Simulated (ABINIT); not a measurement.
# A GW chain in ABINIT: BAs (P6_3mc)

Wanted: ground state, empty states, screening and self-energy for BAs (P6_3mc).

Method: LDA and many-body steps on it, plane waves, in ABINIT 10.8.3.

### Step 1. Starting point

It takes space group P6_3mc (No. 186, hexagonal). The conventional cell has a = 3.391 Å, b = 3.391 Å, c = 5.610 Å, α = 90.00°, β = 90.00°, γ = 120.00°. Nearest to B lie 4 As at 2.08 to 2.10 Å. Nearest to As lie 4 B at 2.08 to 2.10 Å. Farther neighbours are not listed.

Structure file:

```cif
data_structure
_symmetry_space_group_name_H-M 'P 1'
_symmetry_Int_Tables_number 1
_cell_length_a 3.3909
_cell_length_b 3.3909
_cell_length_c 5.6095
_cell_angle_alpha 90.000
_cell_angle_beta 90.000
_cell_angle_gamma 120.000
_cell_volume 55.86
loop_
_atom_site_label
_atom_site_type_symbol
_atom_site_fract_x
_atom_site_fract_y
_atom_site_fract_z
_atom_site_occupancy
B1 B 0.33333 0.66667 0.37468 1
B2 B 0.66667 0.33333 0.87468 1
As3 As 0.33333 0.66667 0.00032 1
As4 As 0.66667 0.33333 0.50032 1
```

The cell and positions are those that the Materials Project relaxed with its own functionals (PBE, PBE+U or r2SCAN), kept fixed. This is not the form that BAs usually takes at ambient conditions.

### Step 2. Ground state

This step: ABINIT 10.8.3; DFT, LDA, plane waves, norm-conserving pseudopotentials.

The ground-state density comes first.

The input, run.abi:

```
acell 3*1.0 Angstrom
rprim 
  3.390934005812 -0.000000000003 0.000000000000
  -1.695467002904 2.936634991591 0.000000000000
  0.000000000000 0.000000000000 5.609546000000
ntypat 2
znucl 5 33
natom 4
typat 1 1 2 2
xred 
  0.333333333333 0.666666666667 0.374676000000
  0.666666666667 0.333333333333 0.874676000000
  0.333333333333 0.666666666667 0.000323000000
  0.666666666667 0.333333333333 0.500323000000
pp_dirpath "pseudos"
pseudos "B.upf, As.upf"
ecut 44
ngkpt 6 6 4
nshiftk 1
shiftk 0 0 0
kptopt 1
chksymbreak 0
nband 32
occopt 1
tolvrs 1e-10
nstep 60
prtwf 0
optforces 0
optstress 0
indata_prefix "in"
outdata_prefix "out"
tmpdata_prefix "tmp"
```

Started as:

```sh
$ OMP_NUM_THREADS=1 mpirun -n 4 abinit run.abi > log
```

Numbers of over 12 decimals in the logs are rounded to 6 here.

Log:

```text
.Version 10.8.3 of ABINIT. v10.8.2 released Aug 2026.

 Symmetries : space group P6_3 m c (#186); Bravais hP (primitive hexag.)
================================================================================
 Values of the parameters that define the memory need of the present run
     intxc =       0    ionmov =       0      iscf =       7    lmnmax =       6
     lnmax =       6     mgfft =      64  mpssoang =       3    mqgrid =    3166
     natom =       4  nloc_mem =       1    nspden =       1   nspinor =       1
    nsppol =       1      nsym =      12    n1xccc =    2501    ntypat =       2
    occopt =       1   xclevel =       1
-    mband =          32        mffmem =           1         mkmem =           6
       mpw =        5276          nfft =      102400          nkpt =          21
================================================================================
  Rough estimation (10% accuracy) of disk space for files :
================================================================================

--------------------------------------------------------------------------------
------------- Echo of variables that govern the present computation ------------
--------------------------------------------------------------------------------
 -outvars: echo values of preprocessed input variables --------
            acell      1.8897261259E+00  1.8897261259E+00  1.8897261259E+00 Bohr

      chksymbreak           0
             ecut      4.40000000E+01 Hartree
-          fftalg         312

              ixc       -1012
              kpt      0.00000000E+00  0.00000000E+00  0.00000000E+00
                       1.66666667E-01  0.00000000E+00  0.00000000E+00
                       3.33333333E-01  0.00000000E+00  0.00000000E+00
                       5.00000000E-01  0.00000000E+00  0.00000000E+00
                       1.66666667E-01  1.66666667E-01  0.00000000E+00
                       3.33333333E-01  1.66666667E-01  0.00000000E+00
                       3.33333333E-01  3.33333333E-01  0.00000000E+00
                       0.00000000E+00  0.00000000E+00  2.50000000E-01
                       1.66666667E-01  0.00000000E+00  2.50000000E-01
   [... 10 further rows ...]
                       3.33333333E-01  1.66666667E-01  5.00000000E-01
                       3.33333333E-01  3.33333333E-01  5.00000000E-01
         kptrlatt        6    0    0      0    6    0      0    0    4
          kptrlen      3.84476195E+01
P           mkmem           6
            natom           4
            nband          32
            ngfft          40      40      64
             nkpt          21
            nstep          60
             nsym          12
           ntypat           2
              occ      2.000000  2.000000  2.000000  2.000000  2.000000  2.000000
                       2.000000  2.000000  2.000000  2.000000  2.000000  2.000000
                       2.000000  2.000000  2.000000  2.000000  2.000000  2.000000
                       2.000000  2.000000  2.000000  2.000000  2.000000  2.000000
                       2.000000  2.000000  0.000000  0.000000  0.000000  0.000000
                       0.000000  0.000000
        optforces           0
        optstress           0
            prtwf           0
            rprim      3.3909340058E+00 -3.0000000000E-12  0.0000000000E+00
[...]
spgroup         186

           tolvrs      1.00000000E-10

             xred      3.3333333333E-01  6.6666666667E-01  3.7467600000E-01
[...]
znucl        5.00000   33.00000

================================================================================

 chkinp: Checking input parameters for consistency.

================================================================================
== DATASET  1 ==================================================================
-   mpi_nproc: 4, omp_nthreads: 1 (-1 if OMP is not activated)

--- !DatasetInfo
iteration_state: {dtset: 1, }
dimensions: {natom: 4, nkpt: 21, mband: 32, nsppol: 1, nspinor: 1, nspden: 1, mpw: 5276, }
cutoff_energies: {ecut:  44.0, pawecutdg:  -1.0, }
electrons: {nelect:   5.20000000E+01, charge:   0.00000000E+00, occopt:   1.00000000E+00, tsmear:   1.00000000E-02, }

 Real(R)+Recip(G) space primitive vectors, cartesian coordinates (Bohr,Bohr^-1):
 R(1)=  6.4079366  0.0000000  0.0000000  G(1)=  0.1560565  0.0900992  0.0000000
 R(2)= -3.2039683  5.5494359  0.0000000  G(2)=  0.0000000  0.1801985  0.0000000
 R(3)=  0.0000000  0.0000000 10.6005056  G(3)=  0.0000000  0.0000000  0.0943351
 Unit cell volume ucvol=  3.7695857E+02 bohr^3
 Angles (23,13,12)=  9.00000000E+01  9.00000000E+01  1.20000000E+02 degrees

 getcut: wavevector=  0.0000  0.0000  0.0000  ngfft=  40  40  64
         ecut(hartree)=     44.000   => boxcut(ratio)=   2.02191

--- Pseudopotential description ------------------------------------------------
- B Generated using ONCVPSP code by D. R. Hamann
-  5.00000   3.00000  180309                  znucl, zion, pspdat
12 -1012 1 -1 1498                            pspcod,pspxc,lmax,lloc,mmax
     nproj     2     2     0
  pspatm : epsatm=    3.19369156
         --- l  ekb(1:nproj) -->
[...]
pspatm: atomic psp has been read  and splines computed

- As Generated using ONCVPSP code by D. R. Hamann
- 33.00000  23.00000  180309                  znucl, zion, pspdat
12 -1012 2 -1 1326                            pspcod,pspxc,lmax,lloc,mmax
     nproj     2     2     2
  pspatm : epsatm=   24.70505022
         --- l  ekb(1:nproj) -->
[...]
pspatm: atomic psp has been read  and splines computed

   2.90146914E+03                                ecore*ucvol(ha*bohr**3)
--------------------------------------------------------------------------------

_setup2: Arith. and geom. avg. npw (full set) are    5254.507    5254.493

================================================================================

--- !BeginCycle
iteration_state: {dtset: 1, }
solver: {iscf: 7, nstep: 60, nline: 4, wfoptalg: 0, }
tolerances: {tolvrs: 1.00E-10, }

     iter   Etot(hartree)      deltaE(h)  residm     vres2
 ETOT  1  -619.06847670366    -6.191E+02 1.267E+00 6.072E+02
 ETOT  2  -622.43175411158    -3.363E+00 4.172E-02 6.649E+02
 ETOT  3  -622.54524826417    -1.135E-01 1.986E-02 3.946E+01
 ETOT  4  -622.55090848382    -5.660E-03 5.668E-03 3.097E+00
 ETOT  5  -622.55136419845    -4.557E-04 1.199E-03 6.880E-02
 ETOT  6  -622.55137560829    -1.141E-05 1.228E-03 6.428E-04
 ETOT  7  -622.55137553928     6.901E-08 6.626E-04 1.108E-03
 ETOT  8  -622.55137573077    -1.915E-07 5.640E-04 2.035E-05
 ETOT  9  -622.55137573435    -3.573E-09 2.952E-04 3.076E-07
 ETOT 10  -622.55137573439    -3.922E-11 2.150E-04 3.536E-10
 ETOT 11  -622.55137573436     2.262E-11 1.120E-04 2.581E-12

 At SCF step   11       vres2   =  2.58E-12 < tolvrs=  1.00E-10 =>converged.

--- !ResultsGS
iteration_state: {dtset: 1, }
comment   : Summary of ground state results
lattice_vectors:
- [  6.4079366,  -0.0000000,   0.0000000, ]
- [ -3.2039683,   5.5494359,   0.0000000, ]
- [  0.0000000,   0.0000000,  10.6005056, ]
lattice_lengths: [   6.40794,    6.40794,   10.60051, ]
lattice_angles: [ 90.000,  90.000, 120.000, ] # degrees, (23, 13, 12)
lattice_volume:   3.7695857E+02
convergence: {deltae:  2.262E-11, res2:  2.581E-12, residm:  1.120E-04, diffor:  0.000E+00, }
etotal    :  -6.22551376E+02
entropy   :   0.00000000E+00
fermie    :   2.81918995E-01
cartesian_stress_tensor: null
pressure_GPa: null
xred      :
- [  3.3333E-01,   6.6667E-01,   3.7468E-01,  B]
- [  6.6667E-01,   3.3333E-01,   8.7468E-01,  B]
- [  3.3333E-01,   6.6667E-01,   3.2300E-04, As]
- [  6.6667E-01,   3.3333E-01,   5.0032E-01, As]
cartesian_forces: null
force_length_stats: {min: null, max: null, mean: null, }

 Integrated electronic density in atomic spheres:
 ------------------------------------------------
 Atom  Sphere_radius  Integrated_density
[...]
4        2.00000         20.44588135
================================================================================

 ----iterations are completed or convergence reached----

 Mean square residual over all n,k,spin=   18.923E-08; max=  11.198E-05
 reduced coordinates (array xred) for    4 atoms
       0.333333333333      0.666666666667      0.374676000000
       0.666666666667      0.333333333333      0.874676000000
       0.333333333333      0.666666666667      0.000323000000
       0.666666666667      0.333333333333      0.500323000000
 rms dE/dt=  0.0000E+00; max dE/dt=  0.0000E+00; dE/dt below (all hartree)
    1       0.000000000000      0.000000000000      0.000000000000
    2       0.000000000000      0.000000000000      0.000000000000
    3       0.000000000000      0.000000000000      0.000000000000
    4       0.000000000000      0.000000000000      0.000000000000

 cartesian coordinates (angstrom) at end:
    1      1.33e-12     1.957757     2.101762
    2      1.695467     0.978878     4.906535
    3      1.33e-12     1.957757     0.00181188
    4      1.695467     0.978878     2.806585
 length scales=  1.889726125908  1.889726125908  1.889726125908 bohr
              =  1.000000000000  1.000000000000  1.000000000000 angstroms
 prteigrs : about to open file out_EIG
 Fermi (or HOMO) energy (hartree) =   0.28192   Average Vxc (hartree)=  -0.41935
 Eigenvalues (hartree) for nkpt=  21  k points:
 kpt#   1, nband= 32, wtk=  0.00694, kpt=  0.0000  0.0000  0.0000 (reduced coord)
  -6.50709   -6.50709   -4.44485   -4.44480   -4.44469   -4.44469   -4.44463   -4.44463
  -1.04557   -1.04547   -1.04541   -1.04541   -1.04534   -1.04534   -1.04486   -1.04486
  -1.04460   -1.04460   -0.28432   -0.18537   -0.04104    0.20741    0.20741    0.26916
   0.28192    0.28192    0.35647    0.38166    0.38166    0.39325    0.45341    0.48900
 prteigrs : prtvol=0 or 1, do not print more k-points.

--- !EnergyTerms
iteration_state     : {dtset: 1, }
comment             : Components of total free energy in Hartree
kinetic             :  2.76065618368876E+02
hartree             :  2.50555564782382E+02
xc                  : -6.44025317081094E+01
Ewald energy        : -2.83057176659682E+02
psp_core            :  7.69705046126129E+00
local_psp           : -6.57034005743134E+02
non_local_psp       : -1.52375895235958E+02
total_energy        : -6.22551375734364E+02
total_energy_eV     : -1.69404859430746E+04
band_energy         : -9.96814051094265E+01

== END DATASET(S) ==============================================================
================================================================================

 -outvars: echo values of variables after computation  --------
           etotal     -6.2255137573E+02
            nband          32
             nkpt          21
          spgroup         186
 [... the other variables as echoed above ...]

 Calculation completed.
```

The job ended after 43 s (4 MPI ranks of Arm Neoverse V1, shared host; peak memory 0.37 GiB; 2.9 min of CPU time).

This step gave:

```
total energy               : -16940.4859 eV
gap                        : 1.102 eV
k of the valence top       : 0, 0, 0
k of the conduction bottom : 0.5, 0, 0
least direct gap           : 2.029 eV
```

The gap is indirect, with the least direct gap 0.93 eV higher.

[end of part 1 of 3]

[Paths, hosts, dates, memory and timing lines, banners, echoed tables and standing remarks are left out of the program output.]

[Logs are printed without paths, hosts, clocks, repeated set-up lines and the standing remarks that a program may print on its own settings, such as how far it seeks lower states.]

[Runs of the session that timed out or met a known fault of the program may be left out.]

[Hosts, paths, dates, database ids (printed as entryN), source tags and the programs' standing remarks are cut or masked in the printed files.]

[G0W0 gaps are taken among the corrected bands and points alone; a level outside them can change the order at an edge.]

[Where the unnamed code stands beside ABINIT at settings called matched, ABINIT's density can come from a denser mesh and the files from another edition; pairs whose starting gaps differed by over 0.03 eV were left out, so agreement reads better than it is.]
